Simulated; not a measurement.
# Br_O (+1) in a 54-atom cell of CaO (Fm-3m), part 2 of 2

Wanted: the geometry of Br_O at charge +1 in CaO (Fm-3m), and the states that it brings. We take a cell of 54 host atoms with 1 O taken out and 1 Br put in.

Plane-wave PAW DFT, r2SCAN; relaxation and single points of a defect supercell at fixed charge in a uniform background.

So far: The starting structure; Geometry, r2SCAN.

## (3) Levels and charges at this geometry

Level of this step: plane-wave PAW DFT, r2SCAN; single point of a charged defect supercell on the structure relaxed with r2SCAN; PAW set soft_1.

The relaxed structure is kept and the sampling changed to a 2×2×2 shifted mesh. This run also reports how far each state near the gap is spread.

The sampling is now a 2×2×2 shifted mesh.

qp1.point/input.yaml

```yaml
crystal:
  checkpoint: "../qp1.relax.run"
  host: checkpoint
total_charge: 1
basis:
  ecutwfc: 500
  xc_grid: 2
hamiltonian:
  xc: r2scan
  pseudopotentials: { kind: paw, paw: { folder: soft_1 } }
kpoints:
  mp_grid: { grid: [2, 2, 2], shift: [0.5, 0.5, 0.5] }
scf:
  occupations: { method: fermi_dirac, width: 0.01 }
  max_iter: 80
output:
  forces: true
  eigenvalues: true
  charged_corrections:
    epsilon: 3.85
    static_epsilon: 16.67
    defect_position: [0.5, 0.5, 0.5]
  eigenstates: { localisation: true }
  populations: true
  band_densities: [{ bands: [v1, v1] }, { bands: [c1, c1] }]
  write_density: true
  write_potential: true
  volumetric_format: npy
  elf: true
checkpoint:
  read: "../qp1.relax.run"
  write: "../qp1.point.run"
  compress: false
  write_wavefunctions: false
  write_every: 100000
```

Run with:

```bash
dft run input.yaml --threads 4 --pin off --max-ram 7536MiB --backend cpu --events-out ev --progress --plain --runs-dir out
```

Numbers of over 12 decimals in the logs are rounded to 6 here.

The log of the run:

```text
[...]
crystal.checkpoint: the structure is that of <dir>, a `relax` run, at its step 5: its result, under r2scan at a charge of 1 e; 54 atoms read, 0 with a starting moment; crystal.structure_sha256 for this input is
[...]
Crystal: 54 atoms, lattice volume = 744.345 Å³
Basis set: ecut = 500 eV, 18883 PW (Γ), exchange–correlation on 150×150×150 points (8 copies of the dense FFT grid, shifted against one another)
Bands: 270, of which v1, the nominal top of the filled ones, is band 216 counted from 1 (215 counted from 0)
Symmetry: 1 space group operations
[...]
k-points: 4 of 8 (time reversal used)
[...]
SCF iter   6: F=-66873.029689 eV  HF=-66873.029689 eV  |F-HF|=3.20e-10  |Δ(HF+E_count)|=   2.18e-7  Δρ=1.68e-6  dr2=1.24e-8  dr2_τ=2.62e-9  ethr=2.31e-11  ⟨swp⟩=20.0  Hψ=9095  notcnv=0
SCF 1 converged in 6 iterations: F = -66873.029689 eV  dr2 = 1.24e-8
[...]
SCF converged after 6 iterations
Free energy (F): -66873.029689 eV
[...]
Internal energy: -66873.029689 eV  (E = F + TS)
E sigma→0 (E₀):  -66873.029689 eV
Fermi energy:    9.815200 eV
[...]
--- Forces (eV/Å), atoms counted from 1 ---
  atom   1  Ca    -0.00147012     0.00072436     0.00177506
  atom   2  O     -0.00371916    -0.00247210    -0.00562082
  [... 23 atoms left out ...]
  atom  26  O     -0.00243923    -0.00735327    -0.00028648
  [... 1 atom left out ...]
  atom  28  Br    -0.00034001    -0.00102005    -0.00153270
  atom  29  Ca    -0.00237820     0.00040865     0.02627297
  [... 2 atoms left out ...]
  atom  32  O      0.00212117    -0.00493771     0.00090780
  atom  33  Ca     0.00021369     0.02860515     0.00143208
  [... 1 atom left out ...]
  atom  35  Ca    -0.02089205    -0.00052651     0.00387440
  [... 8 atoms left out ...]
  atom  44  O     -0.00265873    -0.00015682     0.00264272
  atom  45  Ca     0.03093841     0.00073146    -0.00234957
  [... 1 atom left out ...]
  atom  47  Ca     0.00232671    -0.02615341    -0.00216226
  [... 3 atoms left out ...]
  atom  51  Ca     0.00211386     0.00272416    -0.03248541
  [... 3 atoms left out ...]
  max |Σ_I F_I| component: 3.95e-2 eV/Å
--- Charged-cell corrections in eV (Makov–Payne, q = +1.000 e, ε = 3.850 of the electrons, 16.670 with the ions) ---
[...]
E_corr1          = +0.595995  (monopole, q²α_M/2εL)
  F Makov-Payne    = n/a  (the rows are of the electrons' constant alone; dft place-levels tells what screens the charge)
[...]
--- Band table (eV) ---
[...]
[... further k-points left out ...]
--- Löwdin populations: 54 sites ---
  site symbol       q [e]
     0     Ca      8.3229
     1      O      7.3629
  [... 23 atoms left out ...]
    25      O      7.3622
  [... 1 atom left out ...]
    27     Br      7.5957
    28     Ca      8.3338
  [... 2 atoms left out ...]
    31      O      7.3622
    32     Ca      8.3338
  [... 1 atom left out ...]
    34     Ca      8.3338
  [... 8 atoms left out ...]
    43      O      7.3622
    44     Ca      8.3338
  [... 1 atom left out ...]
    46     Ca      8.3338
  [... 3 atoms left out ...]
    50     Ca      8.3338
  [... 3 atoms left out ...]
  spilling = 0.018308 (of n_electrons = 432.000000)
--- Band densities, each state counted as filled ---
  window                                       electrons  max residual (eV)  cut levels
  bands: [v1, v1]                               2.000000             2.1e-9           1
  bands: [c1, c1]                               2.000000             1.8e-5           1
```

The job ended after 1.9 min (4 threads of Arm Neoverse V1, shared host; peak memory 4.7 GiB; 7 min of CPU time).

The column dr2 measures how far the density is from self-consistency, as an energy; F and HF (Harris–Foulkes) agree once it is small.

Under r2SCAN at a 2×2×2 shifted mesh the largest force component on this structure is 0.03 eV/Å.

States next to the filling edge at the first k-point, on the run's own zero (eigenstates.tsv). The participation number counts the atoms that a state is spread over, of 54; bands count from 0.

| spin | band | energy (eV) | occupation | participation | largest share on | share |
| --- | --- | --- | --- | --- | --- | --- |
| both | 210 | 7.327 | 2.00 | 19.9 | O48 | 0.08 |
| both | 211 | 7.330 | 2.00 | 20.3 | O54 | 0.08 |
| both | 212 | 7.330 | 2.00 | 20.2 | O2 | 0.08 |
| both | 213 | 7.451 | 2.00 | 24.3 | O36 | 0.06 |
| both | 214 | 7.593 | 2.00 | 25.1 | O2 | 0.05 |
| both | 215 | 7.593 | 2.00 | 25.1 | O54 | 0.05 |
| both | 216 | 12.252 | 0.00 | 45.6 | Ca51 | 0.03 |
| both | 217 | 12.252 | 0.00 | 45.6 | Ca45 | 0.03 |
| both | 218 | 12.333 | 0.00 | 43.5 | Br28 | 0.04 |
| both | 219 | 12.699 | 0.00 | 44.6 | Ca45 | 0.03 |
| both | 220 | 12.699 | 0.00 | 44.6 | Ca51 | 0.03 |

Under r2SCAN at the first k-point of a 2×2×2 shifted mesh, the highest filled state is spread over 25 of 54 atoms, and the lowest empty one, 4.66 eV above it, is spread over 46 of 54 atoms.

Valence electrons by atom (Löwdin), nearest atoms first, with the excess over far atoms of the same element, which can also hold differences between inequivalent host sites (the log counts sites from 0):

| atom | distance from the centre (Å) | electrons | excess |
| --- | --- | --- | --- |
| Br28 | 0.00 | 7.596 | - |
| Ca45 | 2.64 | 8.334 | 0.001 |
| Ca33 | 2.64 | 8.334 | 0.001 |
| Ca51 | 2.64 | 8.334 | 0.001 |
| Ca47 | 2.65 | 8.334 | 0.001 |
| Ca29 | 2.65 | 8.334 | 0.001 |
| Ca35 | 2.65 | 8.334 | 0.001 |
| O26 | 3.39 | 7.362 | -0.004 |

Smooth density of the highest filled band in the ac plane at fractional y = 0.500, through the centre, with atoms of O and Br within 0.45 Å of it.

Values in units of 1e-2 Å⁻³, 13 rows by 16 columns, each cell a mean:
```
0.1 0.3 0.2 0.0 0.0 0.1 0.3 0.4 0.1 0.0 0.0 0.3 0.7 0.2 0.0 0.0
0.1 1.1 3.6 1.0 0.1 0.0 0.6 4.1 1.5 0.1 0.0 0.4 4.2 4.9 0.4 0.0
0.0 0.2 2.4 3.1 0.4 0.0 0.1 0.7 4.5 1.3 0.1 0.0 0.6 5.7 3.9 0.4
0.0 0.0 0.1 0.4 0.2 0.0 0.0 0.0 0.4 0.5 0.1 0.0 0.0 0.3 0.8 0.3
0.1 0.2 0.1 0.0 0.0 0.0 0.0 0.0 0.0 0.0 0.0 0.1 0.2 0.0 0.0 0.0
0.2 1.4 2.3 0.1 0.0 0.0 0.1 0.2 0.0 0.0 0.0 0.3 2.2 1.4 0.0 0.0
0.0 0.5 3.7 3.5 0.4 0.0 0.0 0.0 0.0 0.1 0.0 0.1 1.2 4.7 2.1 0.1
0.0 0.0 0.2 1.4 0.6 0.1 0.0 0.0 0.1 0.2 0.0 0.0 0.0 0.6 1.3 0.3
0.1 0.1 0.0 0.1 0.1 0.0 0.1 0.0 0.0 0.0 0.0 0.0 0.1 0.0 0.1 0.1
0.2 1.3 1.3 0.1 0.0 0.1 0.6 1.2 0.2 0.0 0.0 0.2 0.8 0.5 0.1 0.0
0.1 1.6 7.6 3.2 0.2 0.0 0.4 3.9 3.2 0.3 0.0 0.2 1.9 4.7 1.0 0.1
0.0 0.1 1.2 4.5 1.0 0.1 0.0 0.2 3.0 1.4 0.1 0.0 0.2 1.8 1.6 0.2
0.0 0.0 0.0 0.3 0.3 0.1 0.0 0.0 0.1 0.2 0.1 0.0 0.0 0.1 0.2 0.1
```
Columns run along a (10.2 Å), rows up along c (10.2 Å). Atoms in or near the plane, at fractional coordinates: O at (0.17, 0.17), O at (0.17, 0.50), O at (0.17, 0.83), O at (0.50, 0.17), Br at (0.50, 0.50), O at (0.50, 0.83), O at (0.83, 0.17), O at (0.83, 0.50), O at (0.83, 0.83).

Smooth density of the lowest empty band in the ac plane at fractional y = 0.500, through the centre, with atoms of O and Br within 0.45 Å of it.

Ten steps, logarithmic in the rise over the least value, from '0' (0.29 × 1e-3 Å⁻³) to '9' (4.27 × 1e-3 Å⁻³), each cell a mean:
```
98877889998778889998777778999
88765689998656778998765457899
87656667898656777888754466688
87668865788657986678765787567
88767753688766886578875676457
99876413689986554578987555457
99987666789998765678998766667
89998888899999988788999888888
87777789999999999988777778998
87655679999988988998755567899
87556657999986778898755677789
88778975799986458999866898778
98778874688987657899976787678
99876654678988888899997555567
89987666778999999999999766677
88888888888888999999999888888
87777789998777889999887778999
87555678998654578999864457899
86436657888656766888750466789
87557865788657985678755787678
88667755688767885578876776567
89875434688987765578998665678
99987666788998876678999876788
99988888888899888888899888889
```
Columns run along a (10.2 Å), rows up along c (10.2 Å). Atoms in or near the plane, at fractional coordinates: O at (0.17, 0.17), O at (0.17, 0.50), O at (0.17, 0.83), O at (0.50, 0.17), Br at (0.50, 0.50), O at (0.50, 0.83), O at (0.83, 0.17), O at (0.83, 0.50), O at (0.83, 0.83).

ELF in the ac plane at fractional y = 0.500, through the centre, with atoms of O and Br within 0.45 Å of it. It is the smooth field of the valence electrons, not physical close to the nuclei.

Ten even steps from '0' (0.02) to '9' (0.87), each cell a mean:
```
02332100000233200000133310000
14788630002688751000378874100
15898874002698887200389888510
04895688301588579620279758850
01588789610278779840037878972
00148998620026899840003789973
00003566410001366630000246652
00000011000121001100000001110
02332100004788630000133310000
14788630016999995100378874100
15898884016996589610389888510
04895688304994028951279758850
01588689611698317983038878972
00148998620169989984003789973
00003566410014799973000246652
00000011000000135531000001110
02332100000243200000134310000
14788630002688752000378874100
15898874002699887200389888510
04895688301588579620279758851
01588689610278779840037867972
00148998610026899840003789973
00003566410001466530000246652
00000011000000001100000001110
```
Columns run along a (10.2 Å), rows up along c (10.2 Å). Atoms in or near the plane, at fractional coordinates: O at (0.17, 0.17), O at (0.17, 0.50), O at (0.17, 0.83), O at (0.50, 0.17), Br at (0.50, 0.50), O at (0.50, 0.83), O at (0.83, 0.17), O at (0.83, 0.50), O at (0.83, 0.83).

From the caveats of place-levels on the r2SCAN run of this state at a 2×2×2 shifted mesh, each cut to its opening words:

- charge +1: how wide its charge is, is not read beside other atoms or cores, and a band state would take no correction
- charge +1: its alignment with the host at atomic sites is doubtful: the cell is too small to show whether the defect's potential has decayed: take a larger one

## (4) Summary of results

```json
{
 "charge": "+1",
 "total moment": "none, the run has no spin polarisation",
 "energy gained in the first finished relaxation of this state as set up": "4.43 eV, from the randomly displaced start",
 "largest displacement from the ideal sites": "0.25 Å",
 "neighbours of Br28": "Ca 2.64, Ca 2.64, Ca 2.64, Ca 2.64, Ca 2.64, Ca 2.64 Å",
 "move of Br28 off its site": "0.00 Å",
 "highest filled state at the first k-point": "spread over 25 of 54 atoms",
 "lowest empty state at the first k-point": "4.66 eV above it, spread over 46 of 54 atoms"
}
```

**Reading.** At charge +1 the cell relaxes by 4.43 eV from its start (a figure that depends in part on that start) in its first finished relaxation; after the last one (r2SCAN) atoms stand up to 0.25 Å from the ideal sites; at the first k-point the highest filled state is spread over 25 of 54 atoms and the lowest empty one lies 4.66 eV above it. place-levels (r2SCAN) holds charge +1 at 0 μB, and puts (+1/0) at 4.22 eV above the valence top, with a gap of 4.20 eV. The energy fell by 4.434 eV from the randomly displaced start; against the sites as typed, Ca45 ends farthest off, by 0.25 Å, once the mean shift is taken out. Against a neutral run at the same places, place-levels reads the difference in charge as wide (3.78 Å where it is widest against the cell, wide from 1.44 Å); the carrier so read can be that of either run. Limits: r2SCAN makes the gap too small and tends to spread out bound carriers.

[Logs are printed without paths, hosts, clocks, repeated set-up lines and the standing remarks that a program may print on its own settings, such as how far it seeks lower states.]

[Hosts, paths, dates, database ids (printed as entryN), source tags and the programs' standing remarks are cut or masked in the printed files.]

[A defect's name tells the site on which it was built; relaxed atoms can leave that site.]

[For some hosts the program warned that the k-mesh of the response run may be too coarse for force constants and the static dielectric constant; such warnings are not shown here.]
